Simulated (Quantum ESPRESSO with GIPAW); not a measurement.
# Strain and the 15N shielding in YN

GIPAW runs (PBEsol, plane-wave PAW from pslibrary 1.0.0 recipes, cutoffs 55 and 340 Ry, one 10×10×7 mesh for all shielding runs; Quantum ESPRESSO with GIPAW, a patched development version; no spin-orbit coupling, no macroscopic shape term) on YN, space group P6_3/mmc before straining. The cell below is strained in the basal plane, with the c axis held, and the atoms keep their fractional coordinates.

```
Y N
1.0
     4.03987    0.00000    0.00000
    -2.01994    3.49863    0.00000
     0.00000    0.00000    4.92983
Y N
2 2
Cartesian
  2.0199 1.1662 1.2325
  0.0000 2.3324 3.6974
  2.0199 1.1662 3.6974
  0.0000 2.3324 1.2325
```

The cell is a computed entry of the Materials Project; it need not be the form that is stable at ambient conditions.

The bonds are those of N (atom 3; bound to Y5). One row is withheld.

```csv
strain (%),mean bond (Å),σ_iso Y (ppm),σ_iso N (ppm),span N (ppm)
-2,2.3574,1732.37,-462.96,182.8
-1.5,2.3644,1739.03,-461.99,171.7
-1,2.3714,?,?,?
0,2.3854,1757.17,-459.50,139.6
+0.5,2.3924,1762.63,-458.80,129.3
+1,2.3994,1767.81,-458.17,119.2
+2,2.4134,1777.36,-457.11,99.4
```

**Task.** Fit σ_iso of N against strain, judge whether a straight line is enough, and predict the withheld row at -1 %.

1. With n = 6: Σx = 0.000, Σy = -2758.53, Σx² = 11.5000, Σxy = 17.115.

2. Slope b = (nΣxy − ΣxΣy)/(nΣx² − (Σx)²) = 1.49 ppm per %, intercept a = (Σy − bΣx)/n = -459.76 ppm.

3. Residuals (run less line), in the order of the table: -0.23, -0.00, +0.26, +0.21, +0.10, -0.33 ppm. They bend in one sense; the largest is 5.7 % of the range of σ, so a quadratic term is needed: σ = -459.50 + 1.462 x − 0.134 x², with residuals of 0.01 ppm or less.

4. At -1 % (inside the fitted range) the line gives -461.24 ppm and the parabola -461.09 ppm.

5. The run gives:

```csv
strain (%),mean bond (Å),σ_iso Y (ppm),σ_iso N (ppm),span N (ppm)
-1,2.3714,1745.38,-461.09,160.8
```

Prediction less run: the line misses by -0.15 ppm, the parabola hits it to the digits shown. By the parabola, a strain of +1 % changes σ of N by +1.33 ppm and one of −1 % by -1.60 ppm; the mean slope is +1.49 ppm per %, or 1.1 ppm for 0.01 Å of mean bond length. The shift moves the opposite way, scaled by the slope of a reference line. Over the table σ of Y goes from 1732.37 to 1777.36 ppm. Zero strain is the database's lattice, not this functional's rest cell, and neither cutoff nor mesh was tested for the slopes. The omitted shape term, common to all sites, changes with strain too. This build of gipaw.x prints that it is not audited and that its numbers are no references by themselves.

Measured cost of this study's runs, whether or not they are used above (PBEsol, YN, 4 atoms, k-mesh 10×10×7, cutoff 55 Ry), all on 4 MPI ranks of Arm Neoverse V1, shared host:

| program | run | runs | wall time |
| --- | --- | --- | --- |
| Quantum ESPRESSO's pw.x | SCF | 7 | 21 to 26 s each |
| Quantum ESPRESSO's gipaw.x | NMR shieldings | 7 | 5.9 to 6.7 min each |

Each time is that of one step. Some steps read the files of earlier runs, which need not all be listed here.

[Banner, clock, file and message-heading lines were taken out of the pw.x and gipaw.x logs.]

[Logs are printed without paths, hosts, clocks, repeated set-up lines and the standing remarks that a program may print on its own settings, such as how far it seeks lower states.]

[Hosts, paths, dates, database ids (printed as entryN), source tags and the programs' standing remarks are cut or masked in the printed files.]

[This study's Quantum ESPRESSO runs used a patched development version (8.0dev).]
